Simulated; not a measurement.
## Cost against accuracy in the optics of TlS4Br (model structure)

Aim: to see which settings the spectrum of TlS4Br (model structure) depends on, and what each costs. The structure is a model built here, which may or may not match a known phase. It was built so: All Cl replaced by Br and O replaced by S in the F-43m structure of TlClO4.

Main program and level: unnamed code; DFT, PBE, plane-wave PAW, default files, scalar-relativistic, independent-particle optical response without local fields.

## (1) Starting point

It takes space group F-43m (No. 216, cubic). The conventional cell has a = 9.942 Å, b = 9.942 Å, c = 9.942 Å, α = 90.00°, β = 90.00°, γ = 90.00°. Tl has 12 S at 4.12 Å nearest. Nearest to Br lie 4 S at 2.19 Å. S has 1 Br at 2.19 Å nearest. All Cl replaced by Br and O replaced by S in the F-43m structure of TlClO4. Farther neighbours and most contacts between anions are not listed.

## (2) Relaxation

The structure was built or cut out here, so it is relaxed before any spectrum is computed.

This step: DFT, PBE, plane-wave PAW, default files, scalar-relativistic, relaxation.

input.yaml

```yaml
crystal:
  lattice:
    - [0.0, 4.97107241, 4.97107241]
    - [4.97107241, 0.0, 4.97107241]
    - [4.97107241, 4.97107241, 0.0]
  atoms:
    - { symbol: Tl, position: [0.5, 0.5, 0.5] }
    - { symbol: Br, position: [0.0, 0.0, 0.0] }
    - { symbol: S, position: [0.381, 0.873, 0.873] }
    - { symbol: S, position: [0.873, 0.873, 0.873] }
    - { symbol: S, position: [0.873, 0.873, 0.381] }
    - { symbol: S, position: [0.873, 0.381, 0.873] }
kpoints:
  mp_grid: { grid: [4, 4, 4] }
scf:
  occupations: { method: fermi_dirac, width: 0.05 }
hamiltonian:
  xc: pbe
  pseudopotentials: { kind: paw }
output:
  forces: true
  stress: true
relax:
  f_tol: 0.02
  max_steps: 50
  cell: {}
```

On the command line:

```sh
$ dft run input.yaml --threads 2 --pin off --max-ram 5120MiB --backend cpu --events-out ev --progress --plain --runs-dir out
```

Numbers of over 12 decimals in the logs are rounded to 6 here.

Output:

```text
Engine: dft, x86_64-unknown-linux-gnu
Pseudopotentials: kind: paw
Pseudopotential: Tl, paw, valence charge 13, recommended cutoff 420 eV (normal), Tl.paw
Pseudopotential: Br, paw, valence charge 7, recommended cutoff 420 eV (normal), Br.paw
Pseudopotential: S, paw, valence charge 6, recommended cutoff 420 eV (normal), S.paw
Functional definition: PBE
  parameter kappa = 0.804
[...]
- [0, 4.796112, 4.796112]
    - [4.796112, 0, 4.796112]
    - [4.796112, 4.796112, 0]
  atoms:
    - { symbol: Tl, position: [0.5, 0.5, 0.5] }
    - { symbol: Br, position: [-3.416935549246272e-19, -7.778980931262708e-19, 1.519445808069083e-18] }
    - { symbol: S, position: [0.469693, 0.843436, 0.843436] }
    - { symbol: S, position: [0.843436, 0.843436, 0.843436] }
    - { symbol: S, position: [0.843436, 0.843436, 0.469693] }
    - { symbol: S, position: [0.843436, 0.469693, 0.843436] }
[key lines of the parts left out:]
SCF converged after 7 iterations
Free energy (F): -17831.296106 eV
Fermi energy:    2.687570 eV
P = ⅓ Tr σ = 0.0072 GPa (0.072 kbar)
```

The job ended after 9.2 s (2 threads of AMD EPYC 9R45 (Zen 5), shared host; peak memory 0.52 GiB; 16 s of CPU time).

Step by step:

| step | energy less that of the first step (eV) | largest force component (eV/Å) | pressure (GPa) | volume (Å³) |
| --- | --- | --- | --- | --- |
| 1 | 0.0000 | 0.4937 | -0.24 | 245.69 |
| 2 | -0.4418 | 0.5909 | -0.07 | 224.30 |
| 3 | -0.8784 | 0.5551 | 0.94 | 204.57 |
| 4 | -1.5395 | 0.3007 | 1.53 | 202.43 |
| 5 | -1.3638 | 0.9814 | 2.04 | 220.87 |
| 6 | -1.6736 | 0.1691 | -0.09 | 218.08 |
| 7 | -1.6914 | 0.0389 | 0.13 | 220.12 |
| 8 | -1.6923 | 0.0027 | 0.01 | 220.65 |
| 9* | -1.6911 | 0.0027 | 0.01 | 220.65 |

Relaxation steps marked * repeat the geometry before them on a plane-wave basis chosen anew for their cell, so energy and pressure can jump there. Relaxation step 5 was tried and not accepted.

The run keeps the 24 symmetry operations that it works with, so distortions that break them were not tested.

| conventional cell, symmetrised | before | after | change |
| --- | --- | --- | --- |
| a (Å) | 9.942 | 9.592 | -3.5 % |
| b (Å) | 9.942 | 9.592 | -3.5 % |
| c (Å) | 9.942 | 9.592 | -3.5 % |
| volume (Å³/atom) | 40.95 | 36.77 | -10.2 % |

The atoms that moved most (Å, as changes of fractional coordinates times the final cell):

| atom | dx | dy | dz | length |
| --- | --- | --- | --- | --- |
| S4 | -0.284 | -0.284 | -0.284 | 0.491 |
| S3 | -0.284 | 0.284 | 0.284 | 0.491 |
| S6 | 0.284 | -0.284 | 0.284 | 0.491 |
| S5 | 0.284 | 0.284 | -0.284 | 0.491 |

Final coordinates:

```xyz
6
Lattice="0.0000 4.7961 4.7961 4.7961 0.0000 4.7961 4.7961 4.7961 0.0000" Properties=species:S:1:pos:R:3 pbc="T T T"
Tl    4.7961    4.7961    4.7961
Br    0.0000    0.0000    0.0000
S     8.0904    6.2979    6.2979
S     8.0904    8.0904    8.0904
S     6.2979    6.2979    8.0904
S     6.2979    8.0904    6.2979
```

The relaxation ends with a largest force component of 0.0027 eV/Å and a pressure of 0.01 GPa.

## (3) Spectrum

With the density converged, the vertical transitions are summed over the zone.

This step: DFT, PBE, plane-wave PAW, default files, scalar-relativistic, independent-particle optical response without local fields.

input.yaml

```yaml
crystal:
  lattice:
    - [0.0, 4.7961115077, 4.7961115077]
    - [4.7961115077, 0.0, 4.7961115077]
    - [4.7961115077, 4.7961115077, 0.0]
  atoms:
    - { symbol: Tl, position: [0.5, 0.5, 0.5] }
    - { symbol: Br, position: [0.0, 0.0, 0.0] }
    - { symbol: S, position: [0.4696934827, 0.8434355058, 0.8434355058] }
    - { symbol: S, position: [0.8434355058, 0.8434355058, 0.8434355058] }
    - { symbol: S, position: [0.8434355058, 0.8434355058, 0.4696934827] }
    - { symbol: S, position: [0.8434355058, 0.4696934827, 0.8434355058] }
kpoints:
  mp_grid: { grid: [6, 6, 6] }
scf:
  occupations: { method: fermi_dirac, width: 0.1 }
hamiltonian:
  xc: pbe
  pseudopotentials: { kind: paw }
output:
  optics:
    e_range: [0, 25]
    de: 0.05
    sigma: 0.1
    drude_damping: 0.2
    nscf_kmesh: { grid: [6, 6, 6] }
    bands: auto
```

Output:

```text
[...]
Crystal: 6 atoms, lattice volume = 220.647 Å³
Basis set: ecut = 420 eV, 4285 PW (Γ)
Bands: 28, of which v1, the nominal top of the filled ones, is band 22 counted from 1 (21 counted from 0)
[...]
k-points: 16 of 216 (time reversal used)
[...]
SCF 1 converged in 10 iterations: F = -17831.416777 eV  dr2 = 3.89e-12
[...]
SCF converged after 10 iterations
Free energy (F): -17831.416777 eV
[...]
Fermi energy:    2.721201 eV
[...]
(head of the table of spectra)
# intraband_term = drude
# n_periodic_directions = 3
# eps1_interband_at_0(xx yy zz xy xz yz) = 123.103512 123.103512 123.103512 -0.000000 -0.000000 0.000000
# eps1_interband_at_0_completed(xx yy zz) = 123.119063 123.119063 123.119063
# k_sum = mesh_cells
# eps2_relative_error = 0.0015
# drude_weight_relative_error = 0.0122
# eps1_interband_at_0_relative_error = 0.0094
# f_sum_interband_n_eff(xx yy zz) = 39.481674 39.481674 39.481674
# f_sum_interband_n_eff_momentum_only(xx yy zz) = 41.707797 41.707797 41.707797
# fermi_ev = 2.721390
# fermi_mp_grid = 6 6 6
# fermi_mp_shift = 0 0 0
# occupation_method = fermi_dirac
# smearing_width_ev = 1e-1
# drude_damping_ev = 2e-1
# drude_plasma_energy_squared_ev2(xx yy zz xy xz yz) = 1.240989 1.240989 1.240989 0.000000 0.000000 -0.000000
# drude_plasma_energy_ev(xx yy zz) = 1.113997 1.113997 1.113997
# f_sum_intraband_n_eff(xx yy zz) = 0.198587 0.198587 0.198587
# f_sum_n_eff(xx yy zz) = 39.680261 39.680261 39.680261 of n_electrons = 44.000000
```

The job ended after 36 s (2 threads; peak memory 1.5 GiB; 72 s of CPU time).

This step gave:

- main peak of the optical conductivity above 1 eV, first axis: 3.499 eV
- centre of weight of the strongest loss peak in the window: 16.83 eV
- Drude plasma energy, first axis: 1.114 eV
- bands summed: 138
- spectra valid up to: 32.36 eV
- program's estimate of the k-sum error in Im epsilon: 0.15 %
- electrons in the f-sum: 39.68

The Im ε, any direction has structure finer than the step of the table below, so its rows give means over 1 eV, whole bins alone (the curve runs from 0.3 to 25 eV). Peaks (eV: height): 0.7: 13.2, 1.6: 8.50, 2.4: 9.59, 3.5: 12.5, 8.1: 3.31.

Im ε, any direction against photon energy; means over each step:

| photon energy (eV) | Im ε, any direction |
| --- | --- |
| 1 | 8.15 |
| 2 | 7.96 |
| 3 | 9.08 |
| 4 | 6.70 |
| 5 | 3.05 |
| 6 | 1.34 |
| 7 | 1.84 |
| 8 | 2.60 |
| 9 | 2.75 |
| 10 | 1.99 |
| 11 | 1.45 |
| 12 | 1.46 |
| 13 | 1.22 |
| 14 | 1.08 |
| 15 | 0.910 |
| 16 | 0.480 |
| 17 | 0.408 |
| 18 | 0.317 |
| 19 | 0.266 |
| 20 | 0.199 |
| 21 | 0.168 |
| 22 | 0.145 |
| 23 | 0.129 |
| 24 | 0.145 |

## (4) Carrier damping, 0.01 eV

The carriers' scattering rate is a typed number in the Drude term.

input.yaml, as its differences from that of step 3:

```diff
@@ -24,3 +24,3 @@
     sigma: 0.1
-    drude_damping: 0.2
+    drude_damping: 0.01
     nscf_kmesh: { grid: [6, 6, 6] }
```

Output:

```text
[...]
Crystal: 6 atoms, lattice volume = 220.647 Å³
Basis set: ecut = 420 eV, 4285 PW (Γ)
Bands: 28, of which v1, the nominal top of the filled ones, is band 22 counted from 1 (21 counted from 0)
[...]
k-points: 16 of 216 (time reversal used)
[...]
SCF 1 converged in 10 iterations: F = -17831.416777 eV  dr2 = 3.89e-12
[...]
SCF converged after 10 iterations
Free energy (F): -17831.416777 eV
[...]
Fermi energy:    2.721201 eV
[...]
(head of the table of spectra)
# intraband_term = drude
# n_periodic_directions = 3
[...]
# eps1_interband_at_0_completed(xx yy zz) = 123.119063 123.119063 123.119063
# k_sum = mesh_cells
# eps2_relative_error = 0.0015
# drude_weight_relative_error = 0.0122
# eps1_interband_at_0_relative_error = 0.0094
# f_sum_interband_n_eff(xx yy zz) = 39.481674 39.481674 39.481674
# f_sum_interband_n_eff_momentum_only(xx yy zz) = 41.707797 41.707797 41.707797
# fermi_ev = 2.721390
# fermi_mp_grid = 6 6 6
# fermi_mp_shift = 0 0 0
# occupation_method = fermi_dirac
# smearing_width_ev = 1e-1
# drude_damping_ev = 1e-2
[...]
# drude_plasma_energy_ev(xx yy zz) = 1.113997 1.113997 1.113997
# f_sum_intraband_n_eff(xx yy zz) = 0.198587 0.198587 0.198587
# f_sum_n_eff(xx yy zz) = 39.680261 39.680261 39.680261 of n_electrons = 44.000000
```

The job ended after 36 s (2 threads; peak memory 1.5 GiB).

The Im ε has structure finer than the step of the table below, so its rows give means over 0.5 eV, whole bins alone (the curve runs from 0.3 to 25 eV). Peaks (eV: height): base run 0.70: 13.2, 1.55: 8.50, 2.40: 9.59, 3.50: 12.5, 8.05: 3.31; carrier damping, 0.01 eV 0.70: 12.6, 1.55: 8.44, 2.40: 9.57, 3.50: 12.5, 8.05: 3.31.

The runs together. The Im ε by photon energy; means over each step:

| photon energy (eV) | base run | carrier damping, 0.01 eV |
| --- | --- | --- |
| 1.0 | 7.91 | 7.65 |
| 1.5 | 6.79 | 6.72 |
| 2.0 | 7.31 | 7.28 |
| 2.5 | 8.65 | 8.63 |
| 3.0 | 8.80 | 8.79 |
| 3.5 | 10.1 | 10.1 |
| 4.0 | 6.56 | 6.55 |
| 4.5 | 4.09 | 4.09 |
| 5.0 | 2.67 | 2.67 |
| 5.5 | 2.20 | 2.20 |
| 6.0 | 1.30 | 1.30 |
| 6.5 | 1.50 | 1.49 |
| 7.0 | 1.56 | 1.56 |
| 7.5 | 2.31 | 2.31 |
| 8.0 | 3.02 | 3.02 |
| 8.5 | 2.38 | 2.38 |
| 9.0 | 2.90 | 2.90 |
| 9.5 | 2.31 | 2.31 |
| 10.0 | 2.02 | 2.02 |
| 10.5 | 1.62 | 1.62 |
| 11.0 | 1.45 | 1.45 |
| 11.5 | 1.50 | 1.50 |
| 12.0 | 1.54 | 1.54 |
| 12.5 | 1.19 | 1.19 |
| 13.0 | 1.23 | 1.23 |
| 13.5 | 1.11 | 1.11 |
| 14.0 | 1.19 | 1.19 |
| 14.5 | 1.07 | 1.07 |
| 15.0 | 0.974 | 0.974 |
| 15.5 | 0.497 | 0.497 |
| 16.0 | 0.499 | 0.499 |
| 16.5 | 0.398 | 0.398 |
| 17.0 | 0.426 | 0.426 |
| 17.5 | 0.352 | 0.351 |
| 18.0 | 0.333 | 0.333 |
| 18.5 | 0.273 | 0.273 |
| 19.0 | 0.279 | 0.279 |
| 19.5 | 0.235 | 0.235 |
| 20.0 | 0.196 | 0.196 |
| 20.5 | 0.177 | 0.177 |
| 21.0 | 0.171 | 0.171 |
| 21.5 | 0.152 | 0.152 |
| 22.0 | 0.144 | 0.144 |
| 22.5 | 0.138 | 0.138 |
| 23.0 | 0.123 | 0.123 |
| 23.5 | 0.140 | 0.140 |
| 24.0 | 0.151 | 0.151 |
| 24.5 | 0.131 | 0.131 |

The conductivity's main peak above 1 eV stays at 3.50 eV, the Drude plasma energy along the first axis stays at 1.11 eV and the centre of weight of the strongest loss peak stays at 16.8 eV, at about the same cost.

## (5) Strain, z -3.0 %

How does the response follow a deformation of the cell?

input.yaml, as its differences from that of step 4:

```diff
@@ -2,4 +2,4 @@
   lattice:
-    - [0.0, 4.7961115077, 4.7961115077]
-    - [4.7961115077, 0.0, 4.7961115077]
+    - [0.0, 4.7961115077, 4.6522281624]
+    - [4.7961115077, 0.0, 4.6522281624]
     - [4.7961115077, 4.7961115077, 0.0]
@@ -24,3 +24,3 @@
     sigma: 0.1
-    drude_damping: 0.01
+    drude_damping: 0.2
     nscf_kmesh: { grid: [6, 6, 6] }
```

Output:

```text
[...]
Crystal: 6 atoms, lattice volume = 214.027 Å³
Basis set: ecut = 420 eV, 4179 PW (Γ)
Bands: 28, of which v1, the nominal top of the filled ones, is band 22 counted from 1 (21 counted from 0)
[...]
k-points: 30 of 216 (time reversal used)
[...]
SCF 1 converged in 11 iterations: F = -17831.407069 eV  dr2 = 1.33e-12
[...]
SCF converged after 11 iterations
Free energy (F): -17831.407069 eV
[...]
Fermi energy:    2.981968 eV
[...]
(head of the table of spectra)
# intraband_term = drude
# n_periodic_directions = 3
[...]
# eps1_interband_at_0_completed(xx yy zz) = 131.588161 131.588161 139.729946
# k_sum = mesh_cells
# eps2_relative_error = 0.0004
# drude_weight_relative_error = 0.0042
# eps1_interband_at_0_relative_error = 0.0037
# f_sum_interband_n_eff(xx yy zz) = 39.066928 39.066928 39.040587
# f_sum_interband_n_eff_momentum_only(xx yy zz) = 41.454459 41.454459 41.424341
# fermi_ev = 2.982221
# fermi_mp_grid = 6 6 6
# fermi_mp_shift = 0 0 0
# occupation_method = fermi_dirac
# smearing_width_ev = 1e-1
# drude_damping_ev = 2e-1
[...]
# drude_plasma_energy_ev(xx yy zz) = 1.209232 1.209232 1.240471
# f_sum_intraband_n_eff(xx yy zz) = 0.226973 0.226973 0.238851
# f_sum_n_eff(xx yy zz) = 39.293901 39.293901 39.279438 of n_electrons = 44.000000
```

Elapsed: 2 min, on 2 threads; peak memory 1.9 GiB; 4 min of CPU time.

Numbers from this step:

| Property | Result |
| --- | --- |
| main peak of the optical conductivity above 1 eV, first axis | 3.586 eV |
| centre of weight of the strongest loss peak in the window | 16.93 eV |
| Drude plasma energy, first axis | 1.209 eV |
| bands summed | 130 |
| spectra valid up to | 31.27 eV |
| program's estimate of the k-sum error in Im epsilon | 0.04 % |
| electrons in the f-sum | 39.29 |

The atoms keep their fractional positions in the strained cell; they aren't relaxed.

The conductivity's main peak above 1 eV goes from 3.50 to 3.59 eV, the Drude plasma energy along the first axis goes from 1.11 to 1.21 eV and the centre of weight of the strongest loss peak goes from 16.8 to 16.9 eV, at 3.3 times the base run's time.

## (6) Spin-orbit coupling

Does spin-orbit coupling matter here? It needs spinor wave functions, so it costs several times more.

This step: DFT, PBE, plane-wave PAW, default files, with spin-orbit coupling, independent-particle optical response without local fields.

input.yaml, as its differences from that of step 5:

```diff
@@ -2,4 +2,4 @@
   lattice:
-    - [0.0, 4.7961115077, 4.6522281624]
-    - [4.7961115077, 0.0, 4.6522281624]
+    - [0.0, 4.7961115077, 4.7961115077]
+    - [4.7961115077, 0.0, 4.7961115077]
     - [4.7961115077, 4.7961115077, 0.0]
@@ -18,6 +18,9 @@
   xc: pbe
-  pseudopotentials: { kind: paw }
+  pseudopotentials: { kind: paw_fr }
+magnetization:
+  noncollinear: true
+  spin_orbit: true
 output:
   optics:
-    e_range: [0, 25]
+    e_range: [0, 15]
     de: 0.05
@@ -26,2 +29,2 @@
     nscf_kmesh: { grid: [6, 6, 6] }
-    bands: auto
+    bands: { spectra_wanted_up_to: 15 }
```

Output:

```text
[...]
Crystal: 6 atoms, lattice volume = 220.647 Å³
Basis set: ecut = 420 eV, 4285 PW (Γ)
Bands: 56, of which v1, the nominal top of the filled ones, is band 44 counted from 1 (43 counted from 0)
[...]
k-points: 16 of 216 (time reversal used)
[...]
SCF 1 converged in 12 iterations: F = -17867.461000 eV  dr2 = 3.01e-12
[...]
SCF converged after 12 iterations
Magnetization: |M| = 0.0000 μB,  M = (+0.0000, +0.0000, +0.0000) μB
[...]
Free energy (F): -17867.461000 eV
[...]
Fermi energy:    2.685975 eV
[...]
(head of the table of spectra)
# intraband_term = drude
# n_periodic_directions = 3
[...]
# eps1_interband_at_0_completed(xx yy zz) = 134.368163 134.368163 134.368163
# k_sum = mesh_cells
# eps2_relative_error = 0.0014
# drude_weight_relative_error = 0.0070
# eps1_interband_at_0_relative_error = 0.0063
# f_sum_interband_n_eff(xx yy zz) = 34.749946 34.749946 34.749946
# f_sum_interband_n_eff_momentum_only(xx yy zz) = 38.889953 38.889953 38.889953
# fermi_ev = 2.686178
# fermi_mp_grid = 6 6 6
# fermi_mp_shift = 0 0 0
# occupation_method = fermi_dirac
# smearing_width_ev = 1e-1
# drude_damping_ev = 2e-1
[...]
# drude_plasma_energy_ev(xx yy zz) = 1.043068 1.043068 1.043068
# f_sum_intraband_n_eff(xx yy zz) = 0.174104 0.174104 0.174104
# f_sum_n_eff(xx yy zz) = 34.924050 34.924050 34.924050 of n_electrons = 44.000000
```

Elapsed: 4 min, on 2 threads; peak memory 3 GiB.

This step gave:

- main peak of the optical conductivity above 1 eV, first axis: 3.435 eV
- Drude plasma energy, first axis: 1.043 eV
- bands summed: 186
- spectra valid up to: 23.02 eV
- program's estimate of the k-sum error in Im epsilon: 0.14 %
- electrons in the f-sum: 34.92

The runs together. Im ε against photon energy; read off at these points:

| photon energy (eV) | base run | spin-orbit coupling |
| --- | --- | --- |
| 0.50 | 8.96 | 10.7 |
| 0.70 | 13.2 | 14.1 |
| 1.00 | 8.64 | 8.99 |
| 1.50 | 8.45 | 8.65 |
| 2.00 | 7.03 | 6.98 |
| 2.40 | 9.59 | 7.34 |
| 2.50 | 8.71 | 8.18 |
| 3.00 | 9.56 | 7.80 |
| 3.40 | 10.7 | 10.9 |
| 3.50 | 12.5 | 10.4 |
| 4.00 | 7.73 | 7.54 |
| 4.50 | 4.26 | 4.22 |
| 5.00 | 2.59 | 2.77 |
| 5.50 | 2.36 | 1.79 |
| 6.00 | 1.52 | 1.21 |
| 6.50 | 1.57 | 1.72 |
| 7.00 | 1.52 | 2.27 |
| 7.50 | 2.35 | 2.03 |
| 8.00 | 3.26 | 2.47 |
| 8.50 | 2.19 | 2.34 |
| 9.00 | 2.88 | 3.38 |
| 9.50 | 2.32 | 2.35 |
| 10.00 | 2.08 | 2.08 |
| 10.50 | 1.62 | 1.64 |
| 11.00 | 1.54 | 1.57 |
| 11.50 | 1.59 | 1.54 |
| 12.00 | 1.65 | 1.62 |
| 12.50 | 1.13 | 1.18 |
| 13.00 | 1.26 | 1.24 |
| 13.50 | 1.19 | 1.22 |
| 14.00 | 1.14 | 1.41 |
| 14.50 | 0.916 | 0.911 |
| 15.00 | 0.899 | 0.744 |
| 15.50 | 0.471 | - |
| 16.00 | 0.498 | - |
| 16.50 | 0.391 | - |
| 17.00 | 0.434 | - |
| 17.50 | 0.330 | - |
| 18.00 | 0.338 | - |
| 18.50 | 0.273 | - |
| 19.00 | 0.296 | - |
| 19.50 | 0.233 | - |
| 20.00 | 0.194 | - |
| 20.50 | 0.173 | - |
| 21.00 | 0.176 | - |
| 21.50 | 0.159 | - |
| 22.00 | 0.143 | - |
| 22.50 | 0.139 | - |
| 23.00 | 0.119 | - |
| 23.50 | 0.146 | - |
| 24.00 | 0.158 | - |
| 24.50 | 0.126 | - |
| 25.00 | 0.144 | - |

The conductivity's main peak above 1 eV goes from 3.50 to 3.44 eV and the Drude plasma energy along the first axis goes from 1.11 to 1.04 eV, at 6.5 times the base run's time.

(Part 1 of 2 ends here.)

[Logs are printed without paths, hosts, clocks, repeated set-up lines and the standing remarks that a program may print on its own settings, such as how far it seeks lower states.]

[Hosts, paths, dates, database ids (printed as entryN), source tags and the programs' standing remarks are cut or masked in the printed files.]
